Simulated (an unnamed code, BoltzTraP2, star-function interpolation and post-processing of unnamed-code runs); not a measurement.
# Seebeck coefficient of non-degenerate holes in cubic CeO₂ from the valence-band masses

Ceria in its cubic fluorite phase is best known as an ion conductor and, when reduced, as an n-type conductor whose electrons hop between cerium ions. Acceptor doping and oxidising conditions favour holes instead. Carriers in such an oxide are often too slow for a clear Hall signal, so the thermopower is a natural way to estimate their density. That requires knowing what Seebeck coefficient a given hole density should produce, and how much of it depends on the scattering mechanism. Here both are worked out for band-like holes at one density and temperature.

## From the Boltzmann equation to Pisarenko's relation

Count the hole energy $E$ downward from the valence-band edge, with the chemical potential $\mu$ on the same scale and $q=+e$. With the phonons in equilibrium (no phonon drag) and a relaxation time $\tau$ that depends only on energy, the Boltzmann equation gives

$$S=\frac{1}{qT}\,\langle E-\mu\rangle_\sigma ,$$

where the mean has the weight $D(E)\,v^2(E)\,\tau(E)\,(-\partial f/\partial E)$ and $D(E)$ is the density of states. The Seebeck coefficient is thus the mean energy carried by the current, measured from $\mu$, per unit charge and temperature.

For a parabolic band $D v^2\propto E^{3/2}$. This holds along each principal axis of an ellipsoidal valley, so the mass anisotropy cancels from the mean and the masses enter only through the number of states. Let $\tau\propto E^r$. With Boltzmann statistics, $-\partial f/\partial E\propto e^{-E/k_BT}$, and the mean energy is $(r+\tfrac52)k_BT$. Hence

$$S=\frac{k_B}{e}\left(r+\frac52-\eta\right),\qquad \eta=\frac{\mu}{k_BT}\approx\ln\frac{p}{N_v}.$$

This is Pisarenko's relation. Constant $\tau$ means $r=0$. Acoustic phonons scatter at a rate proportional to the density of final states, which grows as $\sqrt E$, so they give $r=-\tfrac12$.

The first effect of Fermi statistics follows from $F_j(\eta)\approx e^\eta-e^{2\eta}/2^{j+1}$ for the normalised Fermi integrals. At $r=0$ the transported energy, in units of $k_BT$, becomes

$$\frac52\,\frac{F_{3/2}(\eta)}{F_{1/2}(\eta)}\approx\frac52\left(1+\frac{e^\eta}{4\sqrt2}\right).$$

## Input

The band edge lies on the line from Γ to K, which gives twelve equivalent valleys.

| quantity | symbol | value | unit | origin |
| --- | --- | --- | --- | --- |
| temperature | $T$ | 300 | K | chosen condition |
| hole density | $p$ | 3.00×10¹⁹ | cm⁻³ | chosen condition |
| principal mass 1 of the valence valley at the point 0.71 of the way from Γ to K | $m_1$ | 1.11 | m₀ | computed [1] |
| principal mass 2 of the valence valley at the point 0.71 of the way from Γ to K | $m_2$ | 1.43 | m₀ | computed [1] |
| principal mass 3 of the valence valley at the point 0.71 of the way from Γ to K | $m_3$ | 2.16 | m₀ | computed [1] |
| number of equivalent valleys in the zone | $g$ | 12 | – | computed [1] |
| fundamental gap, indirect, from the point 0.71 of the way from Γ to K to the L point (context) | $E_g$ | 1.90 | eV | computed [1] |

[1] Computed: unnamed code, DFT RPBE, scalar-relativistic, plane waves, PAW.

Constants: $k_B$ = 8.6173×10⁻⁵ eV/K; $h$ = 6.6261×10⁻³⁴ J s; $k_B$ = 1.3806×10⁻²³ J/K; $m_0$ = 9.1094×10⁻³¹ kg; $e$ = 1.6022×10⁻¹⁹ C.

The thermal energy is

$$k_BT=(8.6173\times10^{-5}\ \text{eV/K})\times300\ \text{K}=0.02585\ \text{eV}.$$

The computed gap is more than seventy times larger. Thermally excited electrons therefore play no part, and the usual error of a semilocal gap does not matter here.

## States at the band edge

The density-of-states mass of one valley is

$$m_d=(m_1m_2m_3)^{1/3}=(1.11\times1.43\times2.16)^{1/3}\,m_0=1.51\,m_0 .$$

A single band with the free-electron mass would have the effective density of states

$$N_0=2\left(\frac{2\pi m_0k_BT}{h^2}\right)^{3/2}=2\left(\frac{2\pi\times9.1094\times10^{-31}\times1.3806\times10^{-23}\times300}{(6.6261\times10^{-34})^2}\right)^{3/2}\text{m}^{-3},$$

which, with $1\ \text{m}^{-3}=10^{-6}\ \text{cm}^{-3}$, is $2.509\times10^{19}\ \text{cm}^{-3}$. For the twelve valleys

$$N_v=g\left(\frac{m_d}{m_0}\right)^{3/2}N_0=12\times1.51^{3/2}\times2.509\times10^{19}\ \text{cm}^{-3}=5.59\times10^{20}\ \text{cm}^{-3}.$$

The reduced density is

$$u=\frac{p}{N_v}=\frac{3.00\times10^{19}}{5.59\times10^{20}}=0.05367 .$$

The chosen density exceeds $N_0$, so in a single band of free-electron mass these holes would be degenerate. The many heavy valleys keep them dilute.

## Fermi level

The Joyce–Dixon series inverts the relation between density and Fermi level:

$$\eta=\ln u+\frac{u}{\sqrt8}-\left(\frac{\sqrt3}{9}-\frac{3}{16}\right)u^2=-2.925+0.01898-1.426\times10^{-5}=-2.906 .$$

The Fermi level lies in the gap, nearly $3k_BT$ above the valence-band edge.

## Seebeck coefficient

The natural unit of thermopower is

$$\frac{k_B}{e}=\frac{1.3806\times10^{-23}}{1.6022\times10^{-19}}\ \text{V/K}=86.17\ \mu\text{V/K}.$$

For constant $\tau$ and Boltzmann statistics

$$S_0=86.17\times(2.5+2.925)\ \mu\text{V/K}=467.5\ \mu\text{V/K}.$$

With the degeneracy correction, where $e^\eta/(4\sqrt2)=0.05469/(4\sqrt2)=0.009669$,

$$S_1=86.17\times\left[2.5\times(1+0.009669)+2.906\right]\ \mu\text{V/K}=467.9\ \mu\text{V/K}.$$

The correction is negligible because the rise in transported energy is nearly offset by the shift of $\eta$.

For $\tau\propto E^{-1/2}$

$$S_{ac}=86.17\times(2+2.925)\ \mu\text{V/K}=424.4\ \mu\text{V/K}.$$

Acoustic scattering thus lowers $S$ by half a unit of $k_B/e$, or about 43 μV/K, because it favours the slower holes. Ionised acceptors act the other way: in the limit $r=\tfrac32$ they would raise $S$ by about 130 μV/K above the constant-$\tau$ value. For comparison, a tenfold change of density changes $S$ by

$$\Delta S_{10}=86.17\times\ln10\ \mu\text{V/K}=198.4\ \mu\text{V/K}.$$

An unknown scattering law therefore limits how accurately a hole density can be read from the thermopower.

## Committed values and their uncertainty

Two doubts set the error bar, and both act through $N_v$.

The first is the masses. An error of 20 % in $m_d$, plausible for a semilocal functional in an oxide, changes $N_v$ by about 30 %. This moves $\eta$ by about 0.3 and $S$ by about 25 μV/K, in either direction.

The second is the count of states. The top of the valence band consists of several rather flat oxygen 2p bands, and further maxima within a few $k_BT$ of the edge are likely. This is a conjecture from the character of the bands, but its sign is clear: extra states lower $\eta$ and raise $S$. Doubling the states at the edge would lower $\eta$ by 0.7 and raise $S$ by $(k_B/e)\ln2$, about 60 μV/K. The error bars are therefore wider on that side.

- **Reduced Fermi level:** $\eta=-2.91$, with an uncertainty of $+0.3$ and $-0.8$.
- **Constant $\tau$:** $S=468\ \mu\text{V/K}$, with an uncertainty of $+70$ and $-30\ \mu\text{V/K}$.
- **$\tau\propto E^{-1/2}$:** $S=424\ \mu\text{V/K}$, with the same uncertainty, provided this scattering law holds.

These ranges apply to holes that move as band states. In an ionic oxide a hole may instead distort the lattice and localise on oxygen. It then moves by hopping, and neither the band masses nor Pisarenko's relation describes its thermopower.

## The bar held, but was too wide upwards

| quantity | model | reference value | unit | model less reference |
| --- | --- | --- | --- | --- |
| S at constant τ (r = 0) | 467.9 | 474.3 (a) | μV/K | −6.4 (−1.3 %) |
| reduced Fermi level η | −2.906 | −2.97 (a) | – | +0.064 |
| S for τ ∝ E^{−1/2} | 424.4 | 425.1 (b) | μV/K | −0.70 (−0.2 %) |

(a) Full calculation: unnamed-code runs, post-processed by BoltzTraP2 26.3.1, DFT RPBE, scalar-relativistic, plane waves, PAW; rigid bands, constant relaxation time.

(b) Full calculation: star-function interpolation and post-processing of unnamed-code runs, DFT RPBE, scalar-relativistic, plane waves, PAW.

All three values lie well inside their bars. The upward allowance, however, rested on a wrong conjecture: I called further maxima within a few $k_BT$ of the edge likely and allowed for a doubling of the states. No further maximum of this band was found near the edge, and the lower Fermi level of the full bands corresponds to only about 7 % more thermally accessible states than the twelve parabolic valleys supply.

At constant $\tau$ this explains most of the miss. The difference of 0.064 in $\eta$ makes the estimate too low by about 5.5 μV/K, leaving about 1 μV/K for the transported energy. A band that flattens away from its edge would supply extra states, but at constant $\tau$ simple flattening would also lower the transported energy, and the remainder has the opposite sign. It is too small to settle the matter: the two interpolations behind (a) and (b) start from the same bands, yet at constant $\tau$ they differ by more than this remainder. Whether flattening is the whole cause stays open.

The closer hit for $\tau\propto E^{-1/2}$ owes much to cancellation. The Fermi level does not depend on the scattering law, so here too its error makes the estimate too low, by about 4 μV/K. The assumed transported energy of $2k_BT$ then comes out too high by an amount worth about 3 μV/K. This figure is rough, because the reference values of $\eta$ and of this $S$ come from different interpolations. The sign is as expected: in the reference $\tau$ is inversely proportional to the density of states, and where this grows faster than $\sqrt E$, the energetic holes are scattered more strongly than the power law allows. The change of scattering law therefore costs more in the full bands than in the parabolic model, where it is half a unit of $k_B/e$, about 43 μV/K. The two reference values in the table lie about 49 μV/K apart, but they come from different interpolations; with both scattering laws treated by the method of (b), the cost is slightly larger still.

## What limits the accuracy

The reference uses the same functional and the same crystal cell as the masses, so it tests the parabolic valleys and not the masses themselves. Nor is the cell the one that RPBE itself prefers: in this functional it is under compression. My allowance of 20 % in $m_d$ considered only the functional, and the effect of the cell on the masses is not tested here. For a given scattering law, the density-of-states mass remains the limiting input. At fixed density and temperature

$$S=\text{const}+\frac32\,\frac{k_B}{e}\ln m_d ,$$

so a tenth more mass adds about 12 μV/K. The logarithm is kind to a predicted $S$ but not to a density inferred from it: at fixed $S$ the ratio $p/N_v$ is fixed, and $p$ scales as $m_d^{3/2}$.

Estimate and reference also share rigid bands. At this density, acceptors in a real crystal may smear the band edge or bind some of the holes, and the density in the formula is that of the free holes, not of the acceptors.

Wall times in the study that this comes from, which may hold more runs than are used here (CeO2, 3 atoms), all on 2 threads of AMD EPYC 9R45 (Zen 5), shared host:

| program | run | level | k-mesh | cutoff | dense mesh | runs | wall time |
| --- | --- | --- | --- | --- | --- | --- | --- |
| unnamed code | cell relaxation | PBE | 10×10×10 | 420 eV | – | 2 | 2.1 to 4.5 s each |
| unnamed code | relaxation of atoms and states at listed k-points | PBE | 8×8×8 | 420 eV | – | 2 | 1.9 to 2 s each |
| unnamed code | SCF | RPBE | 10×10×10 | 420 eV | – | 1 | 0.72 s |
| unnamed code | SCF, dense-mesh levels and bands, from a saved state | RPBE | 10×10×10 | 420 eV | 18×18×18 | 1 | 1.4 s |
| unnamed code | SCF and states at listed k-points, from a saved state | RPBE | 10×10×10 | 420 eV | – | 1 | 1.2 s |
| BoltzTraP2 | BoltzTraP2 interpolation and integration | RPBE | – | – | 18×18×18 | 1 | 3.5 s |

[Starting structures of one or more of these runs were taken from the Crystallography Open Database.]
